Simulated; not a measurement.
**ZnSe (Stilleite): a sound gap and some common mistakes**

How do typical input mistakes show in the output? The test case is ZnSe (Stilleite).

Main program and level: unnamed code; DFT, PBE, plane waves, PAW.

### 1. The starting structure

The structure is cubic, space group F-43m (No. 216). Conventional cell: a = 5.668 Å, b = 5.668 Å, c = 5.668 Å, α = 90.00°, β = 90.00°, γ = 90.00°. Zn has 4 Se at 2.45 Å nearest. Se has 4 Zn at 2.45 Å nearest. Farther neighbours and most contacts between anions are not listed.

As a file:

```cif
data_structure
_symmetry_space_group_name_H-M 'P 1'
_symmetry_Int_Tables_number 1
_cell_length_a 4.0076
_cell_length_b 4.0076
_cell_length_c 4.0076
_cell_angle_alpha 60.000
_cell_angle_beta 60.000
_cell_angle_gamma 60.000
_cell_volume 45.51
loop_
_atom_site_label
_atom_site_type_symbol
_atom_site_fract_x
_atom_site_fract_y
_atom_site_fract_z
_atom_site_occupancy
Zn1 Zn 0.00000 0.00000 0.00000 1
Se2 Se 0.25000 0.25000 0.25000 1
```

The cell and positions come from the Crystallography Open Database and are kept as given unless a step says otherwise. The default PAW set here is soft_1. Its files were made with PBE.

### 2. The sound run: PBE bands

Levels along a band path, at the cheap level, show where the edges lie and whether the meshes to come will hold them.

File input.yaml:

```yaml
crystal:
  lattice:
    - [0.0, 2.8338, 2.8338]
    - [2.8338, 0.0, 2.8338]
    - [2.8338, 2.8338, 0.0]
  atoms:
    - { symbol: Zn, position: [0.0, 0.0, 0.0] }
    - { symbol: Se, position: [0.25, 0.25, 0.25] }
kpoints:
  mp_grid: { grid: [8, 8, 8] }
  band_path:
    path:
      - [[0.0, 0.0, 0.0], [-0.5, -0.5, 0.0], [-0.375, -0.375, 0.25]]
      - [[-0.375, 0.0, 0.375], [0.0, 0.0, 0.0], [0.0, 0.0, 0.5], [-0.5, -0.25, 0.25], [-0.5, -0.5, 0.0]]
    npoints: 10
hamiltonian:
  xc: pbe
  pseudopotentials: { kind: paw, paw: { folder: "./paw" } }
scf:
  occupations: { method: fermi_dirac, width: 0.02 }
  n_extra_bands: 4
output:
  eigenvalues: true
  write_density: true
  write_potential: true
  elf: true
  volumetric_format: npy
```

On the command line:

```
$ dft run input.yaml --threads 3 --pin off --max-ram 92160MiB --backend cuda --events-out ev --progress --plain --runs-dir out --devices 1 --max-vram 13GiB
```

Numbers of over 12 decimals in the logs are rounded to 6 here.

What it wrote:

```text
scf.n_extra_bands = 4 over 14 filled bands (N_el = 28.0): the run solves 18 bands
GPUs: using 1 of 1 available (devices: 1).
Engine: dft, x86_64-unknown-linux-gnu
Pseudopotentials: kind: paw
Pseudopotential: Zn, paw, valence charge 12, recommended cutoff 420 eV (normal), <dir>
Pseudopotential: Se, paw, valence charge 16, recommended cutoff 420 eV (normal), <dir>
Functional definition: PBE
  parameter kappa = 0.804
  parameter beta = 0.066725
  exchange = pbe_x(kappa = kappa, mu = beta*pi^2/3)
  correlation = pbe_c(beta = beta)
device memory: the entry about to start is reckoned to put 0.8 GiB on a device that reports 76.0 GiB free (of which the cap on the GPU budget leaves the run 13.0 GiB)
GPU FFT provider: cuFFT
GPU libraries: cuBLAS 13.8.2, cuFFT 12.4.0, cuSOLVER 12.3.4
Crystal: 2 atoms, lattice volume = 45.513 Å³
Basis set: ecut = 420 eV, 893 PW (Γ)
Bands: 18, of which v1, the nominal top of the filled ones, is band 14 counted from 1 (13 counted from 0)
Symmetry: 24 space group operations
Space group: F-43m (ITA 216), of the structure as read, at distance tolerance 3.6e-5 Å
k-points: 29 of 512 (time reversal used)
Non-local potential: Zn, projectors of the file, l = 0: 2, l = 1: 2, l = 2: 3, l = 3: 1
Non-local potential: Se, projectors of the file, l = 0: 2, l = 1: 2, l = 2: 3, l = 3: 1
PAW form: soft (Blöchl's): semilocal exchange-correlation on the pseudo side does not see the compensation charge
PAW one-centre angular grid: Zn, 590 points (default); XC on 64 Gauss nodes
PAW one-centre angular grid: Se, 590 points (default); XC on 64 Gauss nodes
Initial density: superposition of atomic densities (chi_scale 0.1, normalization cell, long waves kept (reshape's long-wave potential 0.00 eV rms))
Initial wavefunctions: pseudopotential atomic-orbital guess
GPU buffer pool allocated for 19683 grid points (all kernels)
GPU transforms: local potential and band sums: pruned to the plane-wave sphere, on 25×27×27
Functional: x = pbe(κ = 0.804, μ = 0.219515), c = pbe(β = 0.066725)
SCF iter   1: F=—  HF=-8789.872758 eV  |F-HF|=—  |Δ(HF+E_count)|=         —  Δρ=6.16e-2  dr2=1.06e0  ethr=3.10e-3  ⟨swp⟩=6.2  Hψ=2841  notcnv=0
preconditioner: auto → none  [insulator: Δε(μ)=1.156 eV  Ē_g=12.790 eV  σ=0.020 eV  W_gap=1.00  n_scr=14 (ndim 8)  ℏωp=23.4 eV  f_vac=0.060  D(μ)=0.00/eV (n_scr^D=0)  ε∞_Penn≈4.3]
SCF iter   2: F=—  HF=-8789.629472 eV  |F-HF|=—  |Δ(HF+E_count)|=   2.43e-1  Δρ=2.57e-2  dr2=2.00e-1  ethr=3.10e-3  ⟨swp⟩=3.0  Hψ=1208  notcnv=0
SCF iter   3: F=—  HF=-8789.542932 eV  |F-HF|=—  |Δ(HF+E_count)|=   8.65e-2  Δρ=1.23e-2  dr2=3.65e-2  ethr=7.13e-4  ⟨swp⟩=2.1  Hψ=1104  notcnv=0
SCF iter   4: F=—  HF=-8789.537356 eV  |F-HF|=—  |Δ(HF+E_count)|=   5.58e-3  Δρ=2.80e-3  dr2=2.07e-3  ethr=1.30e-4  ⟨swp⟩=2.0  Hψ=1103  notcnv=0
SCF iter   5: F=—  HF=-8789.537660 eV  |F-HF|=—  |Δ(HF+E_count)|=   3.03e-4  Δρ=1.03e-3  dr2=3.13e-4  ethr=7.39e-6  ⟨swp⟩=2.0  Hψ=899  notcnv=0
SCF iter   6: F=—  HF=-8789.537764 eV  |F-HF|=—  |Δ(HF+E_count)|=   1.04e-4  Δρ=7.93e-5  dr2=2.18e-6  ethr=1.12e-6  ⟨swp⟩=2.0  Hψ=945  notcnv=0
SCF iter   7: F=—  HF=-8789.537779 eV  |F-HF|=—  |Δ(HF+E_count)|=   1.50e-5  Δρ=3.67e-5  dr2=5.41e-7  ethr=7.77e-9  ⟨swp⟩=2.0  Hψ=928  notcnv=0
SCF iter   8: F=-8789.537778 eV  HF=-8789.537778 eV  |F-HF|=3.77e-8  |Δ(HF+E_count)|=   1.37e-7  Δρ=1.39e-5  dr2=4.75e-8  ethr=3.57e-10  ⟨swp⟩=1.0  Hψ=1566  notcnv=0
SCF 1 converged in 8 iterations: F = -8789.537778 eV  dr2 = 4.75e-8
[...]
device memory: the entry about to start is reckoned to put 1.0 GiB on a device that reports 74.3 GiB free (of which the cap on the GPU budget leaves the run 13.0 GiB)
NSCF: frozen V_eff on 62 k-points, pencils in batches of 32, up to order 80
SCF converged after 8 iterations
Free energy (F): -8789.537778 eV
Harris-Foulkes:  -8789.537778 eV  (|F-HF|=3.77e-8)
Internal energy: -8789.537778 eV  (E = F + TS)
E sigma→0 (E₀):  -8789.537778 eV
Fermi energy:    7.194677 eV
--- Per-component energies (eV) ---
  E_band       = -388.199965
  E_kinetic    = 258.346434
  E_local      = -4840.004040  (includes V_loc(G=0)·N_el)
  E_nonlocal   = 465.988597
  E_hartree    = 2238.777702
  E_xc         = -163.571203
  E_vxc        = -141.448009  (∫ρ·V_xc dr)
  E_paw        = -4028.131764  (= ΣΔE_a)
  E_vpaw       = -608.645337  (= ΣTr[D̂ρ^β])
  E_aug_tail   = -0.000658  (compensation charges beyond the density's cutoff)
  E_ewald      = -2720.942845
  E_smearing   = -0.000000  (= −TS)
  E_closure    = 0.000000  (closes the sum)
  Σ components = -8789.537778   (vs F -8789.537778, Δ=0.00e0)
--- Band table (eV; the first three rows and the last of 29) ---
  k-point 0: bands = [... 10 lower, 0.3716, 6.5414, 6.5414, 6.5414, 7.8259, 12.3501, 12.3501, 12.3501]
  k-point 1: bands = [... 10 lower, 0.3702, 5.2251, 6.3894, 6.3894, 8.8110, 12.2887, 12.6037, 12.6037]
  k-point 2: bands = [... 10 lower, 0.3717, 3.4972, 6.0644, 6.0644, 9.2857, 12.9823, 12.9823, 13.1020]
  k-point 28: bands = [... 10 lower, 0.6714, 1.8564, 3.7810, 3.8790, 12.0240, 12.0861, 13.5097, 14.2540]
```

The job ended after 17 s (1 × NVIDIA H100 80GB HBM3 (shared by 6 runs) with 3 threads of AMD EPYC 7R13 (Zen 3), shared host; peak memory 0.91 GiB; 2.8 s of CPU time).

In the SCF lines HF is the Harris–Foulkes energy and dr2 the Hartree energy of the density residual, in eV; the loop may stop once dr2 is under the threshold and the program's other checks hold. Hψ counts applications of the Hamiltonian.

This step gave:

```yaml
filled_bands: 14
gap: 1.285 eV
valence_top_at: Γ
conduction_bottom_at: Γ
least_direct_gap: 1.285 eV
```

The gap is direct, at Γ.

### 3. Faulty input 1

input.yaml, the sections that differ from step 2:

```yaml
kpoints:
  mp_grid: { grid: [8, 8, 8] }
  band_path:
    path:
      - [0.0, 0.0, 0.0]
      - [-0.5, -0.5, 0.0]
      - [-0.375, -0.375, 0.25]
      - [-0.375, 0.0, 0.375]
      - [0.0, 0.0, 0.5]
      - [-0.5, -0.25, 0.25]
    npoints: 1
scf:
  occupations: { method: fermi_dirac, width: 0.05 }
  n_extra_bands: 4
  max_iter: 60
output:
  eigenvalues: true
total_charge: 1
# crystal, hamiltonian: as in step 2
```

What it wrote:

```text
[...]
GPUs: using 1 of 1 available (devices: 1).
[...]
GPU FFT provider: cuFFT
GPU libraries: cuBLAS 13.8.2, cuFFT 12.4.0, cuSOLVER 12.3.4
Crystal: 2 atoms, lattice volume = 45.513 Å³
Basis set: ecut = 420 eV, 893 PW (Γ)
Bands: 18, of which v1, the nominal top of the filled ones, is band 14 counted from 1 (13 counted from 0)
Symmetry: 24 space group operations
[...]
k-points: 29 of 512 (time reversal used)
[...]
GPU buffer pool allocated for 19683 grid points (all kernels)
[...]
SCF iter   1: F=—  HF=-8798.944988 eV  |F-HF|=—  |Δ(HF+E_count)|=         —  Δρ=1.94e-1  dr2=9.68e0  ethr=3.10e-3  ⟨swp⟩=6.0  Hψ=2956  notcnv=0
[...]
SCF iter   9: F=-8795.203747 eV  HF=-8795.203747 eV  |F-HF|=1.76e-8  |Δ(HF+E_count)|=   3.26e-8  Δρ=6.22e-6  dr2=1.44e-8  ethr=3.70e-10  ⟨swp⟩=4.1  Hψ=2486  notcnv=0
SCF 1 converged in 9 iterations: F = -8795.203747 eV  dr2 = 1.44e-8
[...]
NSCF: frozen V_eff on 6 k-points
SCF converged after 9 iterations
Free energy (F): -8795.203747 eV
[...]
Internal energy: -8795.189695 eV  (E = F + TS)
E sigma→0 (E₀):  -8795.196721 eV
Entropy (-TS):   -0.014052 eV (-7.026 meV/atom)
Fermi energy:    5.142874 eV
[...]
--- Band table (eV; the first three rows and the last of 29) ---
  k-point 0: bands = [... 10 lower, 0.0857, 6.1086, 6.1086, 6.1086, 7.9666, 12.5848, 12.5848, 12.5848]
  k-point 1: bands = [... 10 lower, 0.0845, 4.9781, 5.9758, 5.9758, 8.8342, 12.5299, 12.8238, 12.8238]
  k-point 2: bands = [... 10 lower, 0.0855, 3.3478, 5.6854, 5.6854, 9.3974, 13.2102, 13.2102, 13.2755]
  k-point 28: bands = [... 10 lower, 0.3557, 1.7599, 3.6610, 3.7899, 11.9354, 12.4127, 13.8429, 14.6583]
```

Run time: 12 s. Hardware: 1 × NVIDIA H100 80GB HBM3 (shared by 6 runs) with 3 threads; peak memory 0.9 GiB; 2.8 s of CPU time.

It printed:

* Fermi energy: 5.143 eV

**Question.** What is wrong here?

The run ended normally, though the input holds a fault or crude settings.

The fault: a charged cell. The added or removed charge fills or empties states, and the cell is no longer the neutral crystal; it is another system.

### 4. Faulty input 2

input.yaml, the sections that differ from step 3:

```yaml
kpoints:
  mp_grid: { grid: [8, 8, 8] }
  KSPACING: 0.2
scf:
  occupations: { method: fixed }
  n_extra_bands: 4
# crystal, hamiltonian, output: as in step 3
# total_charge: removed
```

On the command line:

```
$ dft run input.yaml --threads 3 --pin off --max-ram 92160MiB --backend cpu --events-out ev --progress --plain --runs-dir out
```

What it wrote:

```text
Error: YAML parse error: error: line 11 column 3: unknown field `KSPACING`, expected one of mp_grid, list, band_path, initial_grid, further_shifts
  --> <input>:11:3
   |
 9 | kpoints:
10 |   mp_grid: { grid: [8, 8, 8] }
11 |   KSPACING: 0.2
   |   ^ unknown field `KSPACING`, expected one of mp_grid, list, band_path, initial_grid, further_shifts
12 | hamiltonian:
13 |   xc: pbe
   |
```

It took 0.03 s on 3 threads; peak memory 0.026 GiB.

What is the fault?

The run ended with an error.

The program's message: “Error: YAML parse error: error: line 11 column 3: unknown field `KSPACING`, expected one of mp_grid, list, band_path, initial_grid, further_shifts”

The fault: a key or word of another program. The word belongs to another program; here the wavefunction cutoff is basis.ecutwfc, the mesh kpoints.mp_grid and the screened hybrid hse06.

### 5. Faulty input 3

input.yaml, the sections that differ from step 4:

```yaml
kpoints:
  mp_grid: { grid: [8, 8, 8] }
  band_path:
    path:
      - [0.0, 0.0, 0.0]
      - [-0.5, -0.5, 0.0]
      - [-0.375, -0.375, 0.25]
      - [-0.375, 0.0, 0.375]
      - [0.0, 0.0, 0.5]
      - [-0.5, -0.25, 0.25]
    npoints: 1
scf:
  occupations: { method: fermi_dirac, width: 1.0 }
  n_extra_bands: 12
output:
  eigenvalues: true
  write_density: true
  write_potential: true
  elf: true
  volumetric_format: npy
# crystal, hamiltonian: as in step 4
```

On the command line:

```
$ dft run input.yaml --threads 3 --pin off --max-ram 92160MiB --backend cuda --events-out ev --progress --plain --runs-dir out --devices 1 --max-vram 13GiB
```

What it wrote:

```text
[...]
GPUs: using 1 of 1 available (devices: 1).
[...]
GPU FFT provider: cuFFT
GPU libraries: cuBLAS 13.8.2, cuFFT 12.4.0, cuSOLVER 12.3.4
Crystal: 2 atoms, lattice volume = 45.513 Å³
Basis set: ecut = 420 eV, 893 PW (Γ)
Bands: 26, of which v1, the nominal top of the filled ones, is band 14 counted from 1 (13 counted from 0)
Symmetry: 24 space group operations
[...]
k-points: 29 of 512 (time reversal used)
[...]
GPU buffer pool allocated for 19683 grid points (all kernels)
[...]
SCF iter   1: F=—  HF=-8790.401148 eV  |F-HF|=—  |Δ(HF+E_count)|=         —  Δρ=6.01e-2  dr2=1.10e0  ethr=3.10e-3  ⟨swp⟩=5.4  Hψ=3648  notcnv=0
[...]
SCF iter  10: F=-8790.042153 eV  HF=-8790.042153 eV  |F-HF|=6.74e-9  |Δ(HF+E_count)|=   2.73e-7  Δρ=2.68e-6  dr2=2.94e-9  ethr=3.57e-10  ⟨swp⟩=5.3  Hψ=3134  notcnv=0
SCF 1 converged in 10 iterations: F = -8790.042153 eV  dr2 = 2.94e-9
[...]
SCF converged after 10 iterations
Free energy (F): -8790.042153 eV
[...]
Internal energy: -8788.273829 eV  (E = F + TS)
E sigma→0 (E₀):  -8789.157991 eV
Entropy (-TS):   -1.768325 eV (-884.162 meV/atom)
Fermi energy:    7.845422 eV
[...]
--- Band table (eV; the first three rows and the last of 29) ---
  k-point 0: bands = [... 10 lower, 0.3158, 6.4279, 6.4279, 6.4279, 7.7506, 12.3148, 12.3148, 12.3148, ... 8 higher]
  k-point 1: bands = [... 10 lower, 0.3144, 5.1307, 6.2784, 6.2784, 8.7291, 12.2363, 12.5664, 12.5664, ... 8 higher]
  k-point 2: bands = [... 10 lower, 0.3157, 3.4157, 5.9579, 5.9579, 9.2217, 12.9428, 12.9428, 13.0147, ... 8 higher]
  k-point 28: bands = [... 10 lower, 0.6101, 1.7919, 3.6968, 3.7956, 11.9400, 12.0121, 13.4680, 14.1879, ... 8 higher]
```

Wall time 13 s (1 × NVIDIA H100 80GB HBM3 (shared by 6 runs) with 3 threads); peak memory 0.91 GiB.

It printed:

| Property | Result |
| --- | --- |
| Fermi energy | 7.845 eV |
| gap | 1.323 eV |
| least direct gap | 1.323 eV |

What is the fault?

The run ended normally, though the input holds a fault or crude settings.

The fault: smearing of electronvolts. Such a width moves electrons across the gap and changes the density. The gap by band count reads 1.32 eV against 1.28 eV.

### 6. Faulty input 4

input.yaml, as its differences from that of step 5:

```diff
@@ -23,9 +23,6 @@
 scf:
-  occupations: { method: fermi_dirac, width: 1.0 }
-  n_extra_bands: 12
+  occupations: { method: fixed }
+  n_extra_bands: 4
+  max_iter: 2
 output:
   eigenvalues: true
-  write_density: true
-  write_potential: true
-  elf: true
-  volumetric_format: npy
```

What it wrote:

```text
scf.n_extra_bands = 4 over 14 filled bands (N_el = 28.0): the run solves 18 bands
GPUs: using 1 of 1 available (devices: 1).
Engine: dft, x86_64-unknown-linux-gnu
Pseudopotentials: kind: paw
Pseudopotential: Zn, paw, valence charge 12, recommended cutoff 420 eV (normal), <dir>
Pseudopotential: Se, paw, valence charge 16, recommended cutoff 420 eV (normal), <dir>
Functional definition: PBE
  parameter kappa = 0.804
  parameter beta = 0.066725
  exchange = pbe_x(kappa = kappa, mu = beta*pi^2/3)
  correlation = pbe_c(beta = beta)
device memory: the entry about to start is reckoned to put 0.8 GiB on a device that reports 68.9 GiB free (of which the cap on the GPU budget leaves the run 13.0 GiB)
GPU FFT provider: cuFFT
GPU libraries: cuBLAS 13.8.2, cuFFT 12.4.0, cuSOLVER 12.3.4
Crystal: 2 atoms, lattice volume = 45.513 Å³
Basis set: ecut = 420 eV, 893 PW (Γ)
Bands: 18, of which v1, the nominal top of the filled ones, is band 14 counted from 1 (13 counted from 0)
Symmetry: 24 space group operations
Space group: F-43m (ITA 216), of the structure as read, at distance tolerance 3.6e-5 Å
k-points: 29 of 512 (time reversal used)
Non-local potential: Zn, projectors of the file, l = 0: 2, l = 1: 2, l = 2: 3, l = 3: 1
Non-local potential: Se, projectors of the file, l = 0: 2, l = 1: 2, l = 2: 3, l = 3: 1
PAW form: soft (Blöchl's): semilocal exchange-correlation on the pseudo side does not see the compensation charge
PAW one-centre angular grid: Zn, 590 points (default); XC on 64 Gauss nodes
PAW one-centre angular grid: Se, 590 points (default); XC on 64 Gauss nodes
Initial density: superposition of atomic densities (chi_scale 0.1, normalization cell, long waves kept (reshape's long-wave potential 0.00 eV rms))
Initial wavefunctions: pseudopotential atomic-orbital guess
GPU buffer pool allocated for 19683 grid points (all kernels)
GPU transforms: local potential and band sums: pruned to the plane-wave sphere, on 25×27×27
Functional: x = pbe(κ = 0.804, μ = 0.219515), c = pbe(β = 0.066725)
SCF iter   1: F=—  HF=-8789.872854 eV  |F-HF|=—  |Δ(HF+E_count)|=         —  Δρ=6.17e-2  dr2=1.06e0  ethr=3.10e-3  ⟨swp⟩=5.8  Hψ=5924  notcnv=0
preconditioner: auto → none  [insulator: Δε(μ)=1.157 eV  Ē_g=12.790 eV  n_scr=14 (ndim 8)  ℏωp=23.4 eV  f_vac=0.060  ε∞_Penn≈4.3]
SCF iter   2: F=—  HF=-8789.629005 eV  |F-HF|=—  |Δ(HF+E_count)|=   2.44e-1  Δρ=2.59e-2  dr2=2.04e-1  ethr=3.10e-3  ⟨swp⟩=5.5  Hψ=4464  notcnv=0
Error: did not converge after 2 iterations: dr2 = 2.04e-1 (threshold 1.00e-7), under the density mixer `msr1`, which `scf.mixing.algorithm: auto` chose by the deck's other keys (type `scf.mixing.algorithm: msr1` to keep it); at k-index 0, counted from 0 in this SCF's own list of k-points, the highest band that the last eigensolve's fill by count filled, 6.492562 eV, and the lowest that it left empty, 7.784401 eV, lay [...]
```

It took 13 s on 1 × NVIDIA H100 80GB HBM3 (shared by 6 runs) with 3 threads; peak memory 0.87 GiB.

What is the fault?

The run stopped without converging, so none of its numbers is a property of the system.

The program's message: “Error: did not converge after 2 iterations: dr2 = 2.04e-1 (threshold 1.00e-7), under the density mixer `msr1`, which `scf.mixing.algorithm: auto` chose by the deck's other keys (type `scf.mixing.algor …”

The fault: too few SCF iterations. The loop ends before the density is self-consistent.

### 7. Summary of results

| Quantity | Value |
| --- | --- |
| sound run | gap 1.28 eV |
| a charged cell | converged |
| a key or word of another program | refused |
| smearing of electronvolts | converged, gap 1.32 eV |
| too few SCF iterations | not converged |

What this shows: 1 of the 4 faulty inputs ran to the end and printed a gap: a normal exit is no proof of a sound input, and warnings, forces and pressure in the log are worth a look.

[Paths, hosts, dates, memory and timing lines, banners, echoed tables and standing remarks are left out of the program output.]

[Logs are printed without paths, hosts, clocks, repeated set-up lines and the standing remarks that a program may print on its own settings, such as how far it seeks lower states.]

[Runs of the session that timed out or met a known fault of the program may be left out.]

[Cells called generated may have been cut or substituted from an entry of the Crystallography Open Database or the Materials Project.]

[Hosts, paths, dates, database ids (printed as entryN), source tags and the programs' standing remarks are cut or masked in the printed files.]
